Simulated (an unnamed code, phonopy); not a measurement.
## SrO: free energy at 0 K against volume, fitted and tested on a withheld row

The database entry behind the starting cell differs from later determinations by our own check (about 0.5 % short), so it need not match the best structure at ambient conditions.

System: SrO, 1 Sr and 1 O in the cell, space group Fm-3m. From the study “How SrO (Fm-3m) expands on warming”.

Method: DFT LDA, scalar-relativistic, plane waves, PAW (unnamed code).

Results; the value marked ? is withheld:

```csv
volume (Å³/atom),free energy at 0 K (meV/atom)
16.238,2.25
16.483,2.48
16.812,?
17.107,12.69
17.406,21.90
```

**Question.** Choose a law, fit it, and give the withheld free energy at 0 K (volume = 16.812 Å³/atom).

**Law.** Energy against volume follows the Birch–Murnaghan form, which is a polynomial in the Eulerian strain: second order (which fixes B′ at 4), a parabola in t = (V/16.812)^(−2/3) − 1. In symbols, E = c0 + c1 t + c2 t², with free energy at 0 K in meV/atom.

**Fit.** Least squares on 4 rows gives c0 = 6.2461, c1 = -430.518 and c2 = 11088.7.

```csv
volume (Å³/atom),t,computed,fit,computed − fit
16.238,0.023429,2.25,2.246,0.004
16.483,0.013263,2.48,2.487,-0.007
17.107,-0.01153,12.69,12.684,0.006
17.406,-0.022882,21.90,21.903,-0.003
```

The slope vanishes at t = 0.01941, so the minimum lies at V = 16.812 × (1 + t)^(−3/2) = 16.33 Å³/atom. There B = V d²E/dV² = (4/9)(1 + t)² (d²E/dt²) / V = 100 GPa.

**Prediction.** At volume = 16.812 Å³/atom, t = 0, so the law predicts 6.246 meV/atom. The computed value is 6.25 meV/atom, within one unit of its last digit of the prediction. The row lies between fitted rows, so this is an interpolation.

Wall times in the study that this comes from, which may hold more runs than are used here (unnamed code, LDA, SrO, 2 atoms), all on 4 threads of Arm Neoverse V2, shared host:

| run | k-mesh | cutoff | q-mesh | runs | wall time |
| --- | --- | --- | --- | --- | --- |
| SCF | 6×6×6 | 420 eV | – | 1 | 0.73 s |
| cell relaxation | 8×8×8 | 420 eV | – | 2 | 0.9 to 1.8 s each |
| cell relaxation | 8×8×8 | 550 eV | – | 1 | 0.7 s |
| DFPT phonons and thermal expansion | 8×8×8 | 550 eV | 4×4×4 | 1 | 5.4 min |
| DFPT phonons and thermal expansion | 12×12×12 | 487.2 eV | 4×4×4 | 1 | 14 min |
| DFPT phonons and thermal expansion | 8×8×8 | 487.2 eV | 4×4×4 | 1 | 4.8 min |

[Logs are printed without paths, hosts, clocks, repeated set-up lines and the standing remarks that a program may print on its own settings, such as how far it seeks lower states.]

[Hosts, paths, dates, database ids (printed as entryN), source tags and the programs' standing remarks are cut or masked in the printed files.]

[A step with changed settings may run another functional than the one named; its input shows which.]
